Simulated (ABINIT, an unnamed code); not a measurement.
# Tb (P6_3/mmc): electron-phonon coupling, part 3 of 6

Wanted: the coupling constant λ of Tb (P6_3/mmc) at ambient pressure.

ABINIT 10.8.3; DFT PBE, scalar-relativistic, plane waves, PseudoDojo norm-conserving, 4f in core pseudopotentials.

So far. Step 4 (Ground state): The cell stands at -0.62 GPa: the relaxation ran with a smoothed and higher cutoff, and the difference is a stress of the finite basis. Step 5 (Linear response at Γ): The acoustic modes at Γ come out as far as 2.9 cm⁻¹ from zero, where they should vanish, a small numerical error. The relaxed cell has a = 3.619, c = 5.682 Å (conventional setting).

## Step 7: Dispersion

anaddb transforms the dynamical matrices to force constants and back along the path; points of the mesh come back as solved, but for the sum rule and, in polar crystals, the LO-TO term at Γ; the rest is interpolation.

Contents of anaddb.abi:

```
ddb_filepath "all_DDB"
output_file "anaddb.abo"
outdata_prefix "anaddb"
ifcflag 1
ngqpt 3 3 2
nqshft 1
q1shft 0.0 0.0 0.0
asr 1
chneut 0
dipdip 0
dipquad 0
quadquad 0
enunit 0
eivec 0
nph1l 93
qph1l 
    0.0 0.0 0.0 1.0
    0.05 0.0 0.0 1.0
    0.1 0.0 0.0 1.0
    0.15 0.0 0.0 1.0
    0.2 0.0 0.0 1.0
    0.25 0.0 0.0 1.0
    0.3 0.0 0.0 1.0
    0.35 0.0 0.0 1.0
    0.4 0.0 0.0 1.0
    0.45 0.0 0.0 1.0
    0.5 0.0 0.0 1.0
    0.48333333 0.03333333 0.0 1.0
    0.46666667 0.06666667 0.0 1.0
    0.45 0.1 0.0 1.0
    0.43333333 0.13333333 0.0 1.0
    0.41666667 0.16666667 0.0 1.0
    0.4 0.2 0.0 1.0
    0.38333333 0.23333333 0.0 1.0
    0.36666667 0.26666667 0.0 1.0
    0.35 0.3 0.0 1.0
    0.33333333 0.33333333 0.0 1.0
    0.3 0.3 0.0 1.0
    0.26666667 0.26666667 0.0 1.0
    0.23333333 0.23333333 0.0 1.0
    0.2 0.2 0.0 1.0
    0.16666667 0.16666667 0.0 1.0
    0.13333333 0.13333333 0.0 1.0
    0.1 0.1 0.0 1.0
    0.06666667 0.06666667 0.0 1.0
    0.03333333 0.03333333 0.0 1.0
    0.0 0.0 0.0 1.0
    0.0 0.0 0.05 1.0
    0.0 0.0 0.1 1.0
    0.0 0.0 0.15 1.0
    0.0 0.0 0.2 1.0
    0.0 0.0 0.25 1.0
    0.0 0.0 0.3 1.0
    0.0 0.0 0.35 1.0
    0.0 0.0 0.4 1.0
    0.0 0.0 0.45 1.0
    0.0 0.0 0.5 1.0
    0.05 0.0 0.5 1.0
    0.1 0.0 0.5 1.0
    0.15 0.0 0.5 1.0
    0.2 0.0 0.5 1.0
    0.25 0.0 0.5 1.0
    0.3 0.0 0.5 1.0
    0.35 0.0 0.5 1.0
    0.4 0.0 0.5 1.0
    0.45 0.0 0.5 1.0
    0.5 0.0 0.5 1.0
    0.48333333 0.03333333 0.5 1.0
    0.46666667 0.06666667 0.5 1.0
    0.45 0.1 0.5 1.0
    0.43333333 0.13333333 0.5 1.0
    0.41666667 0.16666667 0.5 1.0
    0.4 0.2 0.5 1.0
    0.38333333 0.23333333 0.5 1.0
    0.36666667 0.26666667 0.5 1.0
    0.35 0.3 0.5 1.0
    0.33333333 0.33333333 0.5 1.0
    0.3 0.3 0.5 1.0
    0.26666667 0.26666667 0.5 1.0
    0.23333333 0.23333333 0.5 1.0
    0.2 0.2 0.5 1.0
    0.16666667 0.16666667 0.5 1.0
    0.13333333 0.13333333 0.5 1.0
    0.1 0.1 0.5 1.0
    0.06666667 0.06666667 0.5 1.0
    0.03333333 0.03333333 0.5 1.0
    0.0 0.0 0.5 1.0
    0.5 0.0 0.5 1.0
    0.5 0.0 0.45 1.0
    0.5 0.0 0.4 1.0
    0.5 0.0 0.35 1.0
    0.5 0.0 0.3 1.0
    0.5 0.0 0.25 1.0
    0.5 0.0 0.2 1.0
    0.5 0.0 0.15 1.0
    0.5 0.0 0.1 1.0
    0.5 0.0 0.05 1.0
    0.5 0.0 0.0 1.0
    0.33333333 0.33333333 0.5 1.0
    0.33333333 0.33333333 0.45 1.0
    0.33333333 0.33333333 0.4 1.0
    0.33333333 0.33333333 0.35 1.0
    0.33333333 0.33333333 0.3 1.0
    0.33333333 0.33333333 0.25 1.0
    0.33333333 0.33333333 0.2 1.0
    0.33333333 0.33333333 0.15 1.0
    0.33333333 0.33333333 0.1 1.0
    0.33333333 0.33333333 0.05 1.0
    0.33333333 0.33333333 0.0 1.0
```

Contents of mrgddb.in:

```
all_DDB
merged
6
dfpt_gammao_DDB
dfpt_qo_DS1_DDB
dfpt_qo_DS2_DDB
dfpt_qo_DS3_DDB
dfpt_qo_DS4_DDB
dfpt_qo_DS5_DDB
```

On the command line:

```
mrgddb < mrgddb.in > mrgddb.log
OMP_NUM_THREADS=1 anaddb anaddb.abi > anaddb.log
```

Numbers of over 12 decimals in the logs are rounded to 6 here.

anaddb.abo, the main output file:

```text
[banners, grids, parts of the stress and lines that vanish by symmetry left out]
-outvars_anaddb: echo values of input variables ----------------------

 Flags :
[...]
Phonon wavevector (reduced coordinates) :  0.00000  0.00000  0.00000
 Phonon energies in Hartree :
[...]
Phonon frequencies in cm-1    :
-  0.000000E+00  0.000000E+00  0.000000E+00  6.122093E+01  6.122093E+01
-  1.038212E+02
[...]
Phonon wavevector (reduced coordinates) :  0.05000  0.00000  0.00000
 Phonon energies in Hartree :
[...]
Phonon frequencies in cm-1    :
-  1.003002E+01  1.018672E+01  1.550123E+01  6.224871E+01  6.261632E+01
-  1.039393E+02
[...]
Phonon wavevector (reduced coordinates) :  0.10000  0.00000  0.00000
 Phonon energies in Hartree :
[...]
Phonon frequencies in cm-1    :
-  1.966309E+01  1.983534E+01  3.054366E+01  6.512046E+01  6.643059E+01
-  1.042171E+02
[...]
Phonon wavevector (reduced coordinates) :  0.15000  0.00000  0.00000
 Phonon energies in Hartree :
[...]
Phonon frequencies in cm-1    :
-  2.848344E+01  2.854601E+01  4.469507E+01  6.929827E+01  7.177951E+01
-  1.044564E+02
[...]
Phonon wavevector (reduced coordinates) :  0.20000  0.00000  0.00000
 Phonon energies in Hartree :
[...]
Phonon frequencies in cm-1    :
-  3.580676E+01  3.640698E+01  5.757383E+01  7.411979E+01  7.769507E+01
-  1.044200E+02
[...]
Phonon wavevector (reduced coordinates) :  0.25000  0.00000  0.00000
 Phonon energies in Hartree :
[...]
Phonon frequencies in cm-1    :
-  4.165147E+01  4.307953E+01  6.886757E+01  7.896714E+01  8.339706E+01
-  1.039279E+02
  Phonon wavevector (reduced coordinates) :  0.30000  0.00000  0.00000
 Phonon energies in Hartree :
[...]
Phonon frequencies in cm-1    :
-  4.602830E+01  4.850381E+01  7.834385E+01  8.335690E+01  8.836364E+01
-  1.029355E+02
  Phonon wavevector (reduced coordinates) :  0.35000  0.00000  0.00000
 Phonon energies in Hartree :
[...]
Phonon frequencies in cm-1    :
-  4.907648E+01  5.269822E+01  8.585236E+01  8.696556E+01  9.229740E+01
-  1.015735E+02
  Phonon wavevector (reduced coordinates) :  0.40000  0.00000  0.00000
 Phonon energies in Hartree :
[...]
Phonon frequencies in cm-1    :
-  5.101027E+01  5.570457E+01  8.961179E+01  9.132132E+01  9.505383E+01
-  1.001404E+02
  Phonon wavevector (reduced coordinates) :  0.45000  0.00000  0.00000
 Phonon energies in Hartree :
[...]
Phonon frequencies in cm-1    :
-  5.205525E+01  5.753247E+01  9.121533E+01  9.474792E+01  9.656457E+01
-  9.903490E+01
  Phonon wavevector (reduced coordinates) :  0.50000  0.00000  0.00000
 Phonon energies in Hartree :
[...]
Phonon frequencies in cm-1    :
-  5.238233E+01  5.814957E+01  9.175121E+01  9.603780E+01  9.691878E+01
-  9.861692E+01
  Phonon wavevector (reduced coordinates) :  0.48333  0.03333  0.00000
 Phonon energies in Hartree :
[...]
Phonon frequencies in cm-1    :
-  5.289435E+01  5.835244E+01  9.113710E+01  9.645814E+01  9.682646E+01
-  9.833190E+01
  Phonon wavevector (reduced coordinates) :  0.46667  0.06667  0.00000
 Phonon energies in Hartree :
[...]
Phonon frequencies in cm-1    :
-  5.437297E+01  5.896074E+01  8.971870E+01  9.655487E+01  9.730969E+01
-  9.748606E+01
  Phonon wavevector (reduced coordinates) :  0.45000  0.10000  0.00000
 Phonon energies in Hartree :
[...]
Phonon frequencies in cm-1    :
-  5.666156E+01  5.997271E+01  8.794710E+01  9.610679E+01  9.612010E+01
-  9.818338E+01
[...]
Phonon wavevector (reduced coordinates) :  0.10000  0.00000  0.50000
 Phonon energies in Hartree :
[...]
Phonon frequencies in cm-1    :
-  4.914748E+01  4.914748E+01  5.143185E+01  5.143185E+01  8.200965E+01
-  8.200965E+01
  Phonon wavevector (reduced coordinates) :  0.15000  0.00000  0.50000
 Phonon energies in Hartree :
[...]
Phonon frequencies in cm-1    :
-  5.324301E+01  5.324301E+01  5.677224E+01  5.677224E+01  8.331526E+01
-  8.331526E+01
  Phonon wavevector (reduced coordinates) :  0.20000  0.00000  0.50000
 Phonon energies in Hartree :
[...]
Phonon frequencies in cm-1    :
-  5.770934E+01  5.770934E+01  6.100513E+01  6.100513E+01  8.620372E+01
-  8.620372E+01
  Phonon wavevector (reduced coordinates) :  0.25000  0.00000  0.50000
 Phonon energies in Hartree :
[...]
Phonon frequencies in cm-1    :
-  6.194254E+01  6.194254E+01  6.331873E+01  6.331873E+01  9.068246E+01
-  9.068246E+01
  Phonon wavevector (reduced coordinates) :  0.30000  0.00000  0.50000
 Phonon energies in Hartree :
[...]
Phonon frequencies in cm-1    :
-  6.420874E+01  6.420874E+01  6.556199E+01  6.556199E+01  9.577743E+01
-  9.577743E+01
  Phonon wavevector (reduced coordinates) :  0.35000  0.00000  0.50000
 Phonon energies in Hartree :
[...]
Phonon frequencies in cm-1    :
-  6.442401E+01  6.442401E+01  6.838183E+01  6.838183E+01  1.004540E+02
-  1.004540E+02
[...]
Phonon wavevector (reduced coordinates) :  0.33333  0.33333  0.05000
 Phonon energies in Hartree :
[...]
Phonon frequencies in cm-1    :
-  7.223172E+01  7.223172E+01  8.036389E+01  8.036389E+01  9.230053E+01
-  1.008896E+02
  Phonon wavevector (reduced coordinates) :  0.33333  0.33333  0.00000
 Phonon energies in Hartree :
[...]
Phonon frequencies in cm-1    :
-  7.595142E+01  7.595142E+01  7.678183E+01  7.678183E+01  9.226809E+01
-  1.009624E+02
-
```

This step gave:

| Item | Value |
| --- | --- |
| lowest frequency on the path | 0 cm⁻¹ |

Anaddb. Phonon branches along the path, in cm⁻¹:

```csv
point,branch 1,branch 2,branch 3,branch 4,branch 5,branch 6
Γ,0,0,0,61,61,104
halfway,42,43,69,79,83,104
M,52,58,92,96,97,99
halfway,63,63,84,92,95,100
K,76,76,77,77,92,101
halfway,48,56,65,86,87,102
Γ,0,0,0,61,61,104
halfway,25,25,47,57,57,99
A,45,45,45,45,82,82
halfway,62,62,63,63,91,91
L,64,64,72,72,107,107
halfway,52,52,85,85,105,105
H,46,46,96,96,100,100
halfway,56,56,73,73,93,93
A,45,45,45,45,82,82
jump to L,64,64,72,72,107,107
halfway,57,58,82,86,102,106
M,52,58,92,96,97,99
jump to H,46,46,96,96,100,100
halfway,56,56,93,94,94,99
K,76,76,77,77,92,101
```

The phonon branches as a text plot (rows in cm⁻¹):

```
    105 |****             *****          *****           ***
    101 |    ***  ****** *     **       *     ****        ** * **
     96 |      ****     *              *       *  *         ***
     92 |     ***********        *    *       * *  *        * ***
     88 |    ***  **   * *        *          *   *  *     **   *
     83 |    *     ** *            ***      *        ******
     79 |   **      ***   *                       *             *
     74 |   *       ****   *      *       **       *     *      *
     70 |  *        * * *   *           **
     65 | *        *   * *  **        *****         *    *     *
     61 |*       **     *    *** *    *    *         *
     56 |   *  **        **     *    *      *     ****   ****
     52 |     ****               *  **       *        *     * *
     47 |    **          ***    * ***         ****     **    *
     43 |  *              *       *
     38 |   *
     34 |   *              **    *
     29 | **
     25 |                   *   *
     20 | *                    *
     16 |*                   *
     11 |*                   * *
      7 |
      2 |                     *
         Γ      M    K        Γ   A       L    H       A|L M|H  K
```

All branches are real along the path.

## Step 8: Density of states

Sums over the zone need many more wavevectors than were solved, so the interpolation is sampled on a dense mesh.

Contents of anaddb.abi:

```
ddb_filepath "all_DDB"
output_file "anaddb.abo"
outdata_prefix "anaddb"
ifcflag 1
ngqpt 3 3 2
nqshft 1
q1shft 0.0 0.0 0.0
asr 1
chneut 0
dipdip 0
dipquad 0
quadquad 0
prtdos 2
ng2qpt 14 14 8
dosdeltae 4.5563e-06
ntemper 11
temperinc 100.0
tempermin 0.0
```

On the command line:

```
OMP_NUM_THREADS=1 anaddb anaddb.abi > anaddb.log
```

anaddb.abo, the main output file:

```text
-outvars_anaddb: echo values of input variables ----------------------

 Flags :
     ifcflag         1
 Miscellaneous information :
         asr         1
      chneut         0
 Interatomic Force Constants Inputs :
      dipdip         0
     dipquad         0
    quadquad         0
      ifcana         0
      ifcout         0
 Description of grid 1 :
        brav         1
       ngqpt         3         3         2
      nqshft         1
      q1shft
                     0.00000000E+00  0.00000000E+00  0.00000000E+00
 Phonon DOS information :
   dosdeltae  4.55630000E-06
    dossmear  4.55633525E-06
 Description of grid 2 (Fourier interp. or BZ sampling):
      ng2qpt        14        14         8
      ngrids         4
      q2shft         0.00000000E+00  0.00000000E+00  0.00000000E+00

================================================================================

 read the DDB information and perform some checks

  ==== Info on the Cryst% object ====
 Real(R)+Recip(G) space primitive vectors, cartesian coordinates (Bohr,Bohr^-1):
 R(1)=  6.8388395  0.0000000  0.0000000  G(1)=  0.1462236  0.0844223  0.0000000
 R(2)= -3.4194197  5.9226087  0.0000000  G(2)=  0.0000000  0.1688445  0.0000000
 R(3)=  0.0000000  0.0000000 10.7383066  G(3)=  0.0000000  0.0000000  0.0931246
 Unit cell volume ucvol=  4.3494190E+02 bohr^3
 Angles (23,13,12)=  9.00000000E+01  9.00000000E+01  1.20000000E+02 degrees
 Time-reversal symmetry is present
 Reduced atomic positions [iatom, xred, symbol]:
    1)    0.3333333  0.6666667  0.2500000  Tb
    2)    0.6666667  0.3333333  0.7500000  Tb

 DDB file with 6 blocks has been read.

================================================================================

 Calculation of the interatomic forces

       Homogeneous q point set in the B.Z.
 Grid q points  :       18
  1)   0.00000000E+00  0.00000000E+00  0.00000000E+00
  2)   3.33333333E-01  0.00000000E+00  0.00000000E+00
  3)  -3.33333333E-01  0.00000000E+00  0.00000000E+00
  4)   0.00000000E+00  3.33333333E-01  0.00000000E+00
  5)   3.33333333E-01  3.33333333E-01  0.00000000E+00
  6)  -3.33333333E-01  3.33333333E-01  0.00000000E+00
  7)   0.00000000E+00 -3.33333333E-01  0.00000000E+00
  8)   3.33333333E-01 -3.33333333E-01  0.00000000E+00
  9)  -3.33333333E-01 -3.33333333E-01  0.00000000E+00
 10)   0.00000000E+00  0.00000000E+00  5.00000000E-01
 11)   3.33333333E-01  0.00000000E+00  5.00000000E-01
 12)  -3.33333333E-01  0.00000000E+00  5.00000000E-01
 13)   0.00000000E+00  3.33333333E-01  5.00000000E-01
 14)   3.33333333E-01  3.33333333E-01  5.00000000E-01
 15)  -3.33333333E-01  3.33333333E-01  5.00000000E-01
 16)   0.00000000E+00 -3.33333333E-01  5.00000000E-01
 17)   3.33333333E-01 -3.33333333E-01  5.00000000E-01
 18)  -3.33333333E-01 -3.33333333E-01  5.00000000E-01

 The interatomic forces have been obtained

================================================================================

 Calculation of phonon density of states

 Average speed of sound partial sums:     0.9467397781E-03 (at units)
-                                   =           2.0712 [km/s]

 Debye frequency from partial sums:     0.4870466174E-03 (Ha)
-                                 =     0.3204612797E+01 (THz)
-Debye temperature from partial sums:     0.1537971577E+03 (K)

 Average speed of sound:     0.9934485414E-03 (at units)
-                      =           2.1734 [km/s]

 Debye frequency from DOS:     0.5110757601E-03 (Ha)
-                        =     0.3362716961E+01 (THz)
-Debye temperature from DOS:     0.1613849608E+03 (K)

-
```

Numbers from this step:

```
share of modes beyond 3i cm⁻¹ on the dense interpolated mesh : 0
zero-point energy per atom                                   : 14.04 meV
heat capacity at 300 K                                       : 24.65 J/(mol atoms K)
vibrational entropy at 300 K                                 : 51.47 J/(mol atoms K)
```

The phonon density of states has structure finer than the step of the table below, so its rows give means over 5 cm⁻¹, whole bins alone (the curve runs from -30 to 134 cm⁻¹). Peaks (cm⁻¹: height): 53.0: 0.122, 102.0: 0.213.

Tetrahedra. Table of phonon density of states by wavenumber; means over each step:

```csv
wavenumber (cm⁻¹),phonon density of states (1/cm⁻¹/cell)
0,5.0e-6
5,1.2e-4
10,4.3e-4
15,0.00132
20,0.00275
25,0.00493
30,0.00806
35,0.0122
40,0.0192
45,0.0360
50,0.104
55,0.101
60,0.0897
65,0.0758
70,0.0676
75,0.0817
80,0.0943
85,0.0834
90,0.0941
95,0.0909
100,0.151
105,0.0802
110,8.2e-4
115,0
```

Harmonic thermodynamic functions per atom, summed over the density of states scaled to three modes an atom; melting is ignored. Thermodynamic functions:

```csv
T (K),F_vib (meV/atom),S (J/mol-atom/K),C_V (J/mol-atom/K)
0,14.04,0,0
50,12.08,11.2,17
100,2.4,25.19,22.51
200,-33.05,41.54,24.3
300,-81.58,51.47,24.65
400,-138.8,58.59,24.78
500,-202.5,64.12,24.84
600,-271.4,68.65,24.87
700,-344.6,72.49,24.89
800,-421.4,75.81,24.9
900,-501.6,78.75,24.91
1000,-584.6,81.37,24.92
```

At 300 K the heat capacity has reached 99 % of the Dulong-Petit value.

## Step 9: Levels on a dense mesh

The coupling is a sum over pairs of states at the Fermi level and needs a much denser mesh than the density does.

Contents of nscf.abi:

```
# bands on a dense mesh
iscf -2
getden_filepath "gso_DEN"
tolwfr 1.0d-16
nbdbuf 2
prtwf 1

# basis, mesh and filling
ecut 21.0
ngkpt 24 24 12
nshiftk 1
shiftk 0.0 0.0 0.0
istwfk *1
occopt 7
tsmear 0.01
nband 18
nstep 100
diemac 1000000.0
prtebands 0
prtgsr 0

# cell and atoms
acell 3*1.0 Angstrom
rprim 
    3.618957994 0.0 0.0
    -1.809478997 3.134109558 0.0
    0.0 0.0 5.682467122
ntypat 1
znucl 65
natom 2
typat 1 1
xred 
    1/3 2/3 0.25
    2/3 1/3 0.75
pp_dirpath "./pseudo"
pseudos "Tb.upf"
```

On the command line:

```
OMP_NUM_THREADS=1 mpirun -n 16 abinit nscf.abi > nscf.log
```

nscf.abo, the main output file:

```text
[banners, grids, parts of the stress and lines that vanish by symmetry left out]
- input  file    -> nscf.abi
- output file    -> nscf.abo
- root for input  files -> nscfi
[...]
Symmetries : space group P6_3/m m c (#194); Bravais hP (primitive hexag.)
[...]
mpw =        2031          nfft =       43200          nkpt =         427
[...]
== DATASET  1 ==================================================================
[...]
cutoff_energies: {ecut:  21.0, pawecutdg:  -1.0, }
[...]
-outvars: echo values of variables after computation
            acell      1.8897261259E+00  1.8897261259E+00  1.8897261259E+00 Bohr
================================================================================
```

(Part 3 of 6 ends here.)

[Host names and launcher messages were left out of these logs when they were recorded.]

[Logs are printed without paths, hosts, clocks, repeated set-up lines and the standing remarks that a program may print on its own settings, such as how far it seeks lower states.]

[Hosts, paths, dates, database ids (printed as entryN), source tags and the programs' standing remarks are cut or masked in the printed files.]
